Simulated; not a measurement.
# Re_W in Na2WO4 (Fd-3m), charge −2, part 2 of 2

Aim: the structure, spin and electronic states of Re_W in Na2WO4 (Fd-3m) with charge −2. The model is a cell of 56 host atoms with 1 W taken out and 1 Re put in.

Plane-wave PAW DFT, PBEsol; relaxation and single points of a defect supercell at fixed charge in a uniform background.

So far: Set-up; Geometry, PBEsol.

### 3. Levels and charges at this geometry

Level of this step: plane-wave PAW DFT, PBEsol; single point of a charged defect supercell on the structure relaxed with PBEsol.

This run also reports how far each state near the gap is spread, and the spin density at the nuclei.

Input file qm2_M1.point/input.yaml:

```yaml
crystal:
  checkpoint: "../qm2_M1.relax.run"
  host: checkpoint
total_charge: -2
basis:
  ecutwfc: 420
  xc_grid: 2
hamiltonian:
  xc: pbesol
kpoints:
  mp_grid: { grid: [1, 1, 1] }
magnetization:
  spin_polarized: true
  initial_magnetization: 1
  spin_locking: { lock_magnetization: hard }
scf:
  occupations: { method: fermi_dirac, width: 0.01 }
  max_iter: 60
output:
  forces: true
  eigenvalues: true
  charged_corrections:
    epsilon: 2.87
    static_epsilon: 6.09
    defect_position: [0.5, 0.5, 0.5]
  eigenstates: { localisation: true }
  populations: true
  efg: {}
checkpoint:
  read: "../qm2_M1.relax.run"
  write: "../qm2_M1.point.run"
  compress: false
  write_wavefunctions: false
  write_every: 100000
```

Command:

```sh
dft run input.yaml --threads 4 --pin off --max-ram 6594MiB --backend cpu --events-out ev --progress --plain --runs-dir out
```

Numbers of over 12 decimals in the logs are rounded to 6 here.

Log:

```text
[...]
crystal.checkpoint: the structure is that of <dir>, a `relax` run, at its step 13: its result, under pbesol at a charge of -2 e; 56 atoms read, 1 with a starting moment; crystal.structure_sha256 for this input is
W, Re: output.efg is read without spin–orbit coupling, which moves field gradients at and beside such atoms by some per cent and up to a factor of two; PAW files take it under magnetization.noncollinear and magnetization.spin_orbit
[...]
Crystal: 56 atoms, lattice volume = 755.835 Å³
Basis set: ecut = 420 eV, 14771 PW (Γ), exchange–correlation on 128×128×128 points (8 copies of the dense FFT grid, shifted against one another)
Bands: 282, of which v1, the nominal top of the filled ones, is band 226 counted from 1 (225 counted from 0)
Symmetry: 1 space group operations
[...]
k-points: 1
[...]
Starting moments: Σ|m| = 1 μB on 1 of 56 sites; this step starts from the density that it was given
[...]
SCF iter   2: F=-124112.273208 eV  HF=-124112.273208 eV  |F-HF|=1.44e-9  |Δ(HF+E_count)|=   5.05e-9  Δρ=4.02e-7 (↑4.02e-7 ↓2.24e-7)  dr2=3.52e-9  dr2_m=2.69e-10  M=1.000 μB ∫|m|=2.215 μB  ethr=1.17e-11  ⟨swp⟩=3.0  Hψ=1146  notcnv=0
SCF 1 converged in 2 iterations: F = -124112.273208 eV  dr2 = 3.52e-9
[...]
SCF converged after 2 iterations
Magnetization: 1.0000 μB (226.0000 up, 225.0000 down)
Absolute magnetization: 2.2266 μB (∫|ρ↑−ρ↓|, with the PAW one-centre terms)
[...]
Per-site moments (μB) at R_I (Å): [(-0.000535268, 0.960591), (-0.00328944, 0.977968), (-0.000569302, 0.960126), [... 53 left out ...]
Free energy (F): -124112.273208 eV
[...]
Internal energy: -124112.273208 eV  (E = F + TS)
E sigma→0 (E₀):  -124112.273208 eV
Entropy (-TS):   -0.000000 eV (-0.000 meV/atom)
Fermi energy:    9.240078 (↑ 9.150091, ↓ 9.293481) eV
[...]
--- Forces (eV/Å), atoms counted from 1 ---
  atom   1  Na    -0.00232043    -0.00175023    -0.00074609
  atom   2  Na     0.00105280    -0.00043920    -0.00157254
  [... 3 atoms left out ...]
  atom   6  Na    -0.00162094     0.00253398    -0.00111119
  [... 1 atom left out ...]
  atom   8  Na     0.00059280     0.00231107     0.00015499
  [... 2 atoms left out ...]
  atom  11  Na     0.00306332    -0.00119491     0.00038939
  [... 2 atoms left out ...]
  atom  14  Na     0.00020263     0.00100900     0.00096946
  [... 1 atom left out ...]
  atom  16  Na     0.00170335     0.00170205    -0.00051026
  [... 7 atoms left out ...]
  atom  24  Re    -0.00422113     0.01143885    -0.00849762
  [... 17 atoms left out ...]
  atom  42  O      0.00023012     0.00877435     0.00329844
  [... 4 atoms left out ...]
  atom  47  O      0.00516161    -0.01894146     0.00911039
  [... 4 atoms left out ...]
  atom  52  O      0.00117054     0.00837681     0.00123666
  atom  53  O     -0.00186530    -0.01445682    -0.00041635
  [... 3 atoms left out ...]
  max |Σ_I F_I| component: 5.09e-5 eV/Å
--- PAW observables at the nuclei: V_zz in 10²¹ V/m², potentials from the cell's mean, atoms counted from 1 ---
  [... 10 lines on atoms farther from the defect left out ...]
  atom   6  Na V_zz =    +0.979125   η = 0.2261   by run symmetry: allowed
            electrostatic potential = -979.677463 V   contact ρ = 5876.193007 e/Å³   contact ρ_s (e/Å³): all electrons -0.101702, valence -0.098567
  [... 2 lines on atoms farther from the defect left out ...]
  atom   8  Na V_zz =    +0.977471   η = 0.2210   by run symmetry: allowed
[...]
atom  11  Na V_zz =    +0.936694   η = 0.4711   by run symmetry: allowed
[...]
atom  14  Na V_zz =    +0.978401   η = 0.2198   by run symmetry: allowed
[...]
atom  16  Na V_zz =    +0.982657   η = 0.2357   by run symmetry: allowed
[...]
atom  24  Re V_zz =    +2.467396   η = 0.3398   by run symmetry: allowed
[...]
atom  42  O  V_zz =    +7.320319   η = 0.5669   by run symmetry: allowed
[...]
atom  47  O  V_zz =    +4.391124   η = 0.6387   by run symmetry: allowed
[...]
atom  52  O  V_zz =    +7.335577   η = 0.5622   by run symmetry: allowed
[...]
atom  53  O  V_zz =    +4.404875   η = 0.6385   by run symmetry: allowed
[...]
--- Charged-cell corrections in eV (Makov–Payne, q = -2.000 e, ε = 2.870 of the electrons, 6.090 with the ions) ---
[...]
E_corr1          = +3.125568  (monopole, q²α_M/2εL)
  F Makov-Payne    = n/a  (the rows are of the electrons' constant alone; dft place-levels tells what screens the charge)
[...]
--- Band table (eV) ---
[...]
--- Löwdin populations: 56 sites ---
  site symbol       q [e]    m [muB]
     0     Na      8.2949    -0.0140
     1     Na      8.3025    -0.0245
  [... 3 atoms left out ...]
     5     Na      8.2963    -0.0155
  [... 1 atom left out ...]
     7     Na      8.2962    -0.0155
  [... 2 atoms left out ...]
    10     Na      8.2951    -0.0142
  [... 2 atoms left out ...]
    13     Na      8.2962    -0.0155
  [... 1 atom left out ...]
    15     Na      8.2962    -0.0154
  [... 7 atoms left out ...]
    23     Re     13.5292     1.0645
  [... 17 atoms left out ...]
    41      O      6.8653     0.1358
  [... 4 atoms left out ...]
    46      O      6.8273     0.0885
  [... 4 atoms left out ...]
    51      O      6.8656     0.1360
    52      O      6.8275     0.0888
  [... 3 atoms left out ...]
  spilling = 0.004804 (of n_electrons = 451.000000)
```

Elapsed: 13 s, on 4 threads of Arm Neoverse V2, shared host; peak memory 1.4 GiB; 48 s of CPU time.

From eigenstates.tsv, first k-point; energies on the run's zero. The participation number counts the atoms that a state is spread over, of 56; bands count from 0.

| spin | band | energy (eV) | occupation | participation | largest share on | share |
| --- | --- | --- | --- | --- | --- | --- |
| down | 219 | 4.469 | 1.00 | 12.9 | O42 | 0.13 |
| down | 220 | 4.560 | 1.00 | 7.3 | O47 | 0.25 |
| down | 221 | 4.921 | 1.00 | 5.2 | O42 | 0.29 |
| down | 222 | 5.141 | 1.00 | 4.3 | O52 | 0.32 |
| down | 223 | 5.629 | 1.00 | 2.6 | O52 | 0.44 |
| down | 224 | 9.130 | 1.00 | 36.4 | Re24 | 0.10 |
| down | 225 | 9.462 | 0.00 | 12.5 | W22 | 0.23 |
| down | 226 | 9.467 | 0.00 | 11.7 | W23 | 0.18 |
| down | 227 | 9.487 | 0.00 | 9.0 | W19 | 0.22 |
| down | 228 | 9.494 | 0.00 | 10.5 | W22 | 0.19 |
| down | 229 | 9.505 | 0.00 | 10.4 | W20 | 0.19 |
| up | 220 | 4.423 | 1.00 | 9.4 | O47 | 0.21 |
| up | 221 | 4.765 | 1.00 | 5.7 | O42 | 0.27 |
| up | 222 | 4.910 | 1.00 | 4.6 | O52 | 0.30 |
| up | 223 | 5.393 | 1.00 | 2.7 | O52 | 0.43 |
| up | 224 | 8.785 | 1.00 | 4.6 | Re24 | 0.42 |
| up | 225 | 8.950 | 1.00 | 3.3 | Re24 | 0.51 |
| up | 226 | 9.350 | 0.00 | 40.3 | Re24 | 0.09 |
| up | 227 | 9.473 | 0.00 | 12.9 | W22 | 0.22 |
| up | 228 | 9.477 | 0.00 | 11.5 | W23 | 0.18 |
| up | 229 | 9.491 | 0.00 | 10.3 | W22 | 0.18 |
| up | 230 | 9.499 | 0.00 | 9.1 | W17 | 0.21 |

Under PBEsol at the zone centre alone, the highest filled state is spin down, spread over 36 of 56 atoms, and the lowest empty one, 0.22 eV above it, is spin up, spread over 40 of 56 atoms.

Löwdin populations of the atoms near the centre, and their excess over far atoms of the same element, which can also hold differences between inequivalent host sites (the log counts sites from 0):

| atom | distance from the centre (Å) | electrons | excess |
| --- | --- | --- | --- |
| Re24 | 0.14 | 13.529 | - |
| O52 | 1.77 | 6.866 | 0.118 |
| O42 | 1.78 | 6.865 | 0.118 |
| O47 | 1.90 | 6.827 | 0.080 |
| O53 | 1.91 | 6.828 | 0.080 |
| Na8 | 3.64 | 8.296 | -0.003 |
| Na16 | 3.65 | 8.296 | -0.003 |
| Na6 | 3.65 | 8.296 | -0.003 |

The largest moments in the atoms' spheres: Re24 0.54, O52 0.11, O42 0.11, O53 0.07, O47 0.07, W23 0.00 μB.

From the caveats of place-levels on the PBEsol run of this state at the zone centre alone, each cut to its opening words:

- charge −2 (1 μB): how wide its charge is, is not read beside other atoms or cores, and a band state would take no correction
- charge −2 (1 μB): its only k-point is the zone centre, where a defect's energies can be off by tenths of an eV or more
- charge −2 (1 μB): its alignment with the host at atomic sites is doubtful: the mean over the far sites moves by -0.1063 eV from their farther parts to their nearer, more than [...]
- charge −2 (1 μB): its displacements don't fall off away from the defect: farther atoms stand 0.04 Å off the host's places
- charge −2 (1 μB): flagged: stability check not made

### 4. What came out

| Item | Value |
| --- | --- |
| charge | −2 |
| total moment | 1.00 μB, locked in the input |
| energy gained in the first finished relaxation of this state as set up | 1.29 eV, from the randomly displaced start |
| largest displacement from the ideal sites | 0.19 Å |
| neighbours of Re24 | O 1.82, O 1.82, O 1.87, O 1.87, Na 3.66, Na 3.66, O 3.66, O 3.67, Na 3.70, Na 3.70, Na 3.70, Na 3.70, Na 3.70, Na 3.70 Å |
| move of Re24 off its site | 0.14 Å |
| highest filled state at the first k-point | spin down, spread over 36 of 56 atoms |
| lowest empty state at the first k-point | 0.22 eV above it, spin up, spread over 40 of 56 atoms |
| largest moment in an atom's sphere | 0.54 μB on Re24 |

At charge −2 the cell relaxes by 1.29 eV from its start (a figure that depends in part on that start) in its first finished relaxation; after the last one (PBEsol) atoms stand up to 0.19 Å from the ideal sites; at the first k-point the highest filled state is spread over 36 of 56 atoms and the lowest empty one lies 0.22 eV above it. place-levels (PBEsol) holds charge −2 at 3 μB (lowest) and 1 μB (0.01 eV over the lowest), and puts (−1/−2) at 5.94 eV above the valence top, with a gap of 4.98 eV. The energy fell by 1.289 eV from the randomly displaced start; against the sites as typed, O42 ends farthest off, by 0.19 Å, once the mean shift is taken out. Keep in mind: sampling at the zone centre alone can move energies of charged and open-shell states by tenths of an eV or more in cells of this size; PBEsol makes the gap too small and tends to spread out bound carriers; spin–orbit coupling, which can matter with heavy atoms, is left out.

[Logs are printed without paths, hosts, clocks, repeated set-up lines and the standing remarks that a program may print on its own settings, such as how far it seeks lower states.]

[Hosts, paths, dates, database ids (printed as entryN), source tags and the programs' standing remarks are cut or masked in the printed files.]

[A defect's name tells the site on which it was built; relaxed atoms can leave that site.]

[For some hosts the program warned that the k-mesh of the response run may be too coarse for force constants and the static dielectric constant; such warnings are not shown here.]
